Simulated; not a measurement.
# Optical response of a layer of ZnH2O2 (model structure)

Aim: how much light one layer of ZnH2O2 (model structure) absorbs, and at which energies. The structure is a model built here, which may or may not match a known phase.

Program: an electronic-structure code. Level of theory: DFT, PBE, plane-wave PAW, default files, scalar-relativistic, independent-particle optical response without local fields. Results are calculated unless marked as measured.

Report form: the programs' logs are mostly left out.

## Step 1: The structure

The cell holds 5 atoms: 1 Zn, 2 O and 2 H. Its edges and angles: a = 2.987 Å, b = 2.987 Å, c = 31.348 Å, α = 90.0°, β = 90.0°, γ = 60.0°. All Mg replaced by Zn in a single layer of MgH2O2. Vacuum lies along c. The height across the vacuum is the one that the program set for its solve, not the one typed.

## Step 2: Relaxation

The structure was built or cut out here, so it is relaxed before any spectrum is computed.

This step: DFT, PBE, plane-wave PAW, default files, scalar-relativistic, relaxation.

input.yaml reads:

```yaml
crystal:
  lattice:
    - [2.98731104, 0.0, 0.0]
    - [1.49365552, 2.58708725, 0.0]
    - [0.0, 0.0, 19.9770838]
  atoms:
    - { symbol: Zn, position: [0.3333, 0.3333, 0.5] }
    - { symbol: O, position: [0.0, 0.0, 0.54964773] }
    - { symbol: O, position: [0.6666, 0.6666, 0.45035227] }
    - { symbol: H, position: [0.9717, 0.9717, 0.59446009] }
    - { symbol: H, position: [0.6949, 0.6949, 0.40553991] }
  periodic: [true, true, false]
kpoints:
  mp_grid: { grid: [10, 10, 1] }
scf:
  occupations: { method: fermi_dirac, width: 0.05 }
hamiltonian:
  xc: pbe
  pseudopotentials: { kind: paw }
output:
  forces: true
  stress: true
relax:
  f_tol: 0.02
  max_steps: 50
  cell: {}
```

Launch:

```bash
$ dft run input.yaml --threads 4 --pin off --max-ram 8192MiB --backend cpu --events-out ev --progress --plain --runs-dir out
```

Run time: 14 s. Hardware: 4 threads of Intel Xeon 6975P-C (Granite Rapids), shared host; peak memory 0.7 GiB.

With the open boundary the program solves in a cell lengthened to 31.3 Å along the normal; volumes below are of that cell.

The steps of the relaxation:

```tsv
step	energy less that of the first step (eV)	largest force component (eV/Å)	volume (Å³)
1	0.0000	3.5632	242.27
2	-0.5690	0.7023	256.03
3	-0.7120	0.1156	271.66
4	-0.7201	0.0350	277.54
5	-0.7220	0.0245	276.82
6	-0.7221	0.0024	276.80
7*	-0.7949	0.0104	276.80
8	-0.7983	0.0033	282.00
9	-0.7966	0.0397	284.43
10	-0.7967	0.0102	284.38
11*	-0.8043	0.0109	284.38
```

Relaxation steps marked * repeat the geometry before them on a plane-wave basis chosen anew for their cell, so energy and pressure can jump there.

Forces are held to the 4 operations that the run works with; a distortion that breaks them can't arise in this run.

```tsv
cell as run	before	after	change
a (Å)	2.987	3.237	+8.3 %
b (Å)	2.987	3.237	+8.3 %
```

The atoms that moved most (Å, along periodic axes as changes of fractional coordinates times the final cell, across vacuum about the mean position):

```tsv
atom	dx	dy	dz	length
H4	0.136	0.078	0.110	0.192
H5	-0.136	-0.078	-0.110	0.192
O2	0.000	0.000	0.038	0.038
O3	0.000	0.000	-0.038	0.038
```

The relaxation ends with a largest force component of 0.011 eV/Å.

## Step 3: Ground state and bands

First the ground state: is it a metal or has it a gap?

This step: DFT, PBE, plane-wave PAW, default files, scalar-relativistic, ground state.

The cell differs from the one that the last finished run ended in (c 31.348 → 18.990 Å).

input.yaml reads:

```yaml
crystal:
  lattice:
    - [3.236634531, 0.0002152719, 0.0]
    - [1.6185036964, 2.8029000906, 0.0]
    - [0.0, 0.0, 18.99]
  atoms:
    - { symbol: Zn, position: [0.3333, 0.3333, 0.5] }
    - { symbol: O, position: [2.484e-05, 2.484e-05, 0.5542344244] }
    - { symbol: O, position: [0.66657516, 0.66657516, 0.4457655756] }
    - { symbol: H, position: [0.9996658342, 0.9996658342, 0.6051684385] }
    - { symbol: H, position: [0.6669341658, 0.6669341658, 0.3948315615] }
kpoints:
  mp_grid: { grid: [9, 9, 1] }
  band_path:
    path:
      - [0.0, 0.0, 0.0]
      - [0.33330774, -0.33330774, 0.0]
      - [0.66669226, 0.33330774, 0.0]
      - [0.5, 0.5, 0.0]
      - [0.0, 0.0, 0.0]
    npoints: 15
scf:
  occupations: { method: fermi_dirac, width: 0.05 }
  n_extra_bands: 9
hamiltonian:
  xc: pbe
  pseudopotentials: { kind: paw }
output:
  forces: true
  stress: true
  populations: true
  write_bands: true
  write_density: true
  write_potential: true
  elf: true
  volumetric_format: npy
```

Run time: 2 s. Hardware: 4 threads; peak memory 0.55 GiB.

This step gave:

```
free energy                  : -4486.2195 eV
Fermi energy                 : -0.7784 eV
gap by band count            : 2.365 eV
electrons                    : 26
symmetry operations          : 4
gap on the k-mesh            : 2.365 eV
gap on the path              : 2.365 eV
least direct gap on the path : 2.365 eV
```

There is a gap, 2.36 eV on the path, so no carriers' term is needed. The cell is left with forces up to 0.01 eV/Å after its relaxation.

Electronic bands along the path, in eV, zero at the Fermi level; v1 is the highest filled band, c1 the lowest empty one:

```tsv
point	v4	v3	v2	v1	c1	c2	c3	c4
Γ	-2.22	-2.22	-1.25	-1.25	1.11	1.87	2.81	3.75
0.47 of the way	-3.68	-3.07	-1.92	-1.66	2.90	3.15	4.29	5.13
X	-4.53	-3.39	-2.40	-2.40	6.55	6.55	6.92	7.79
0.47 of the way	-3.98	-3.44	-3.22	-1.27	5.25	5.43	6.42	6.54
A1	-4.53	-3.39	-2.40	-2.40	6.55	6.55	6.92	7.79
0.53 of the way	-4.10	-3.75	-2.75	-1.68	5.66	5.79	6.70	6.84
Y	-3.98	-3.33	-3.32	-1.26	5.24	5.42	6.40	6.53
0.53 of the way	-3.45	-2.62	-2.30	-1.29	2.51	2.84	3.93	4.79
Γ	-2.22	-2.22	-1.25	-1.25	1.11	1.87	2.81	3.75
```

Electrostatic potential energy in the ca plane at fractional y = 0.000, with atoms of O and H within 0.2 Å of it. With pseudopotentials it is smooth inside the atoms' cores, unlike the true potential.

Values in eV, 5 rows by 16 columns, each cell a mean:
```
  2   2   2   2   2   2   3   3  -7 -11  -1   2   2   2   2   2
  2   2   2   2   2   2   3   1  -1   2   2   2   2   2   2   2
  2   2   2   2   2   2   2  -2  -3   3   2   2   2   2   2   2
  2   2   2   2   2   2   3   2  -1   0   2   2   2   2   2   2
  2   2   2   2   2   2   3   3  -9 -14  -2   2   2   2   2   2
```
Atoms in or near the plane, at fractional coordinates: O at (0.55, 0.00), H at (0.61, 0.00).

Valence density in the ca plane at fractional y = 0.000, with atoms of O and H within 0.2 Å of it. It is the smooth field of the valence electrons, not physical close to the nuclei.

Ten steps, logarithmic in the rise over the least value, from '0' (0.0 e/Å³) to '9' (6.8 e/Å³), each cell a mean:
```
00000000000000000000114798641000000000000000
00000000000000000011223565320000000000000000
00000000000000000123333332100000000000000000
00000000000000000124443221000000000000000000
00000000000000000123433221100000000000000000
00000000000000000012223443210000000000000000
00000000000000000001113687531000000000000000
00000000000000000000014899751000000000000000
```
Atoms in or near the plane, at fractional coordinates: O at (0.55, 0.00), H at (0.61, 0.00).

## Step 4: Spectrum

The spectrum is a sum over vertical transitions between filled and empty bands at the fixed density, so many empty bands are needed.

This step: DFT, PBE, plane-wave PAW, default files, scalar-relativistic, independent-particle optical response without local fields.

input.yaml, the sections that differ from step 3:

```yaml
kpoints:
  mp_grid: { grid: [9, 9, 1] }
scf:
  occupations: { method: fixed }
output:
  optics:
    e_range: [0, 12]
    de: 0.05
    sigma: 0.05
    nscf_kmesh: { grid: [14, 14, 1] }
    bands: { spectra_wanted_up_to: 12 }
# crystal, hamiltonian: as in step 3
```

Run time: 12 s. Hardware: 4 threads; peak memory 1 GiB.

This step gave:

```
static polarisability along x                         : 0.9409 Å
onset (0.5 % absorbance, or the direct gap if higher) : 3.114 eV
strongest absorbance peak                             : 9.242 eV
peak absorbance                                       : 6.505 %
least direct gap on the mesh                          : 2.365 eV
bands summed                                          : 38
spectra valid up to                                   : 16.33 eV
program's estimate of the k-sum error in Im epsilon   : 0.24 %
electrons in the f-sum                                : 7.477
```

The absorbance of the free sheet, E ∥ x or y has structure finer than the step of the table below, so its rows give means over 0.5 eV, whole bins alone (the curve runs from 0 to 12 eV). Peaks (eV: height): 3.40: 2.29, 9.25: 6.50, 10.85: 6.45.

Table of absorbance of the free sheet, E ∥ x or y by photon energy; means over each step:

photon energy (eV), absorbance of the free sheet, E ∥ x or y (%) and a bar:
```
      2.0       0.00 
      2.5       0.08 
      3.0       0.40 ##
      3.5       1.92 ##########
      4.0       1.56 ########
      4.5       1.19 ######
      5.0       1.32 #######
      5.5       1.49 ########
      6.0       1.71 #########
      6.5       2.50 #############
      7.0       2.96 ###############
      7.5       3.10 ################
      8.0       3.53 ##################
      8.5       5.04 ##########################
      9.0       5.92 ##############################
      9.5       5.92 ##############################
     10.0       5.61 ############################
     10.5       5.15 ##########################
     11.0       5.88 ##############################
     11.5       5.32 ###########################
```

The Im polarisability per area, E ∥ x or y by photon energy; read off at these points:

```tsv
photon energy (eV)	Im polarisability per area, E ∥ x or y (Å)
2.250	3.2e-6
2.500	0.0520
2.750	0.106
3.000	0.139
3.250	0.426
3.400	1.08
3.500	0.996
3.750	0.781
4.000	0.614
4.250	0.503
4.500	0.419
4.750	0.354
5.000	0.375
5.250	0.488
5.500	0.428
5.750	0.389
6.000	0.372
6.250	0.624
6.500	0.700
6.750	0.523
6.950	0.775
7.000	0.763
7.250	0.694
7.500	0.663
7.750	0.643
8.000	0.744
8.250	0.811
8.500	1.10
8.750	1.01
9.000	1.08
9.250	1.18
9.500	1.06
9.750	0.917
10.000	0.912
10.250	0.940
10.500	0.763
10.750	0.858
10.850	1.000
11.000	0.910
11.250	0.760
11.500	0.763
11.750	0.671
12.000	0.674
```

Re polarisability per area, E ∥ x or y against photon energy:

```tsv
photon energy (eV)	Re polarisability per area, E ∥ x or y (Å)
0.0	0.941
0.5	0.947
1.0	0.965
1.5	1.00
2.0	1.07
2.5	1.22
3.0	1.40
3.5	1.09
4.0	0.728
4.5	0.737
5.0	0.999
5.5	0.818
6.0	0.999
6.5	0.867
7.0	0.876
7.5	0.810
8.0	0.944
8.5	0.837
9.0	0.666
9.5	0.226
10.0	0.353
10.5	0.229
11.0	0.186
11.5	0.220
12.0	0.313
```

## Step 5: Static response with local fields

Perturbation theory gives the static response with local fields and the functional's kernel, and it needs no empty bands.

This step: DFT, PBE, plane-wave PAW, default files, scalar-relativistic, static field response by perturbation theory with local fields.

input.yaml, the sections that differ from step 4:

```yaml
crystal:
  lattice:
    - [3.236634531, 0.0002152719, 0.0]
    - [1.6185036964, 2.8029000906, 0.0]
    - [0.0, 0.0, 18.99]
  atoms:
    - { symbol: Zn, position: [0.3333, 0.3333, 0.5] }
    - { symbol: O, position: [2.484e-05, 2.484e-05, 0.5542344244] }
    - { symbol: O, position: [0.66657516, 0.66657516, 0.4457655756] }
    - { symbol: H, position: [0.9996658342, 0.9996658342, 0.6051684385] }
    - { symbol: H, position: [0.6669341658, 0.6669341658, 0.3948315615] }
  periodic: [true, true, false]
dielectric: {}
# kpoints, scf, hamiltonian: as in step 4
# output: removed
```

Run time: 22 s. Hardware: 4 threads; peak memory 1.3 GiB.

This step gave:

- static polarisability along x: 0.9283 Å

Polarisability per area with local fields (Å):

```
0.9283 0.0000 0.0001
0.0000 0.9283 0.0000
0.0001 0.0000 0.2853
```

Diagonal elements. Born, by row:

```tsv
atom	Z*xx (e)	Z*yy (e)	Z*zz (e)
Zn1	2.444	2.444	0.591
O2	-1.495	-1.495	-0.321
O3	-1.495	-1.495	-0.321
H4	0.272	0.273	0.026
H5	0.272	0.273	0.026
```

The principal values of the polarisability per area with local fields are 0.2853, 0.9283 and 0.9283 Å.

## Step 6: Results

```
gap on the path                                                   : 2.36 eV
least direct gap on the path                                      : 2.36 eV
static polarisability along x                                     : 0.941 Å
onset (0.5 % absorbance, or the direct gap if higher)             : 3.11 eV
strongest absorbance peak                                         : 9.24 eV
peak absorbance                                                   : 6.50 %
static polarisability along x (static response with local fields) : 0.928 Å
```

**Reading.** At this level (PBE, independent particles) the ZnH2O2 sheet has a static in-plane polarisability of 0.94 Å (0.93 Å with local fields) and absorbs 0.0 % of green light at normal incidence. The gap on the path is direct, 2.36 eV. The absorbance passes 0.5 % only at 3.11 eV, 0.75 eV above the least direct gap: the lowest transitions are weak or forbidden for this polarisation, or few states take part. In the base run the highest peak of the absorbance is 6.5 % of normally incident light, at 9.24 eV (E ∥ x, up to 12 eV). With local fields and the functional's kernel the static response is 0.928 against 0.941 for independent particles (-1 %). In the base spectrum excitons and phonon-assisted transitions are missing, and so are local fields; PBE gaps are as a rule too small, which pulls the onset down and the polarisability up. In the base run ε includes the program's bounded estimate of what the bands above those summed add. In the base run the cell is 19.0 Å high, and the in-plane polarisability is (ε − 1) times that height over 4π; a run in another cell uses its own height.

[Logs are printed without paths, hosts, clocks, repeated set-up lines and the standing remarks that a program may print on its own settings, such as how far it seeks lower states.]

[Hosts, paths, dates, database ids (printed as entryN), source tags and the programs' standing remarks are cut or masked in the printed files.]
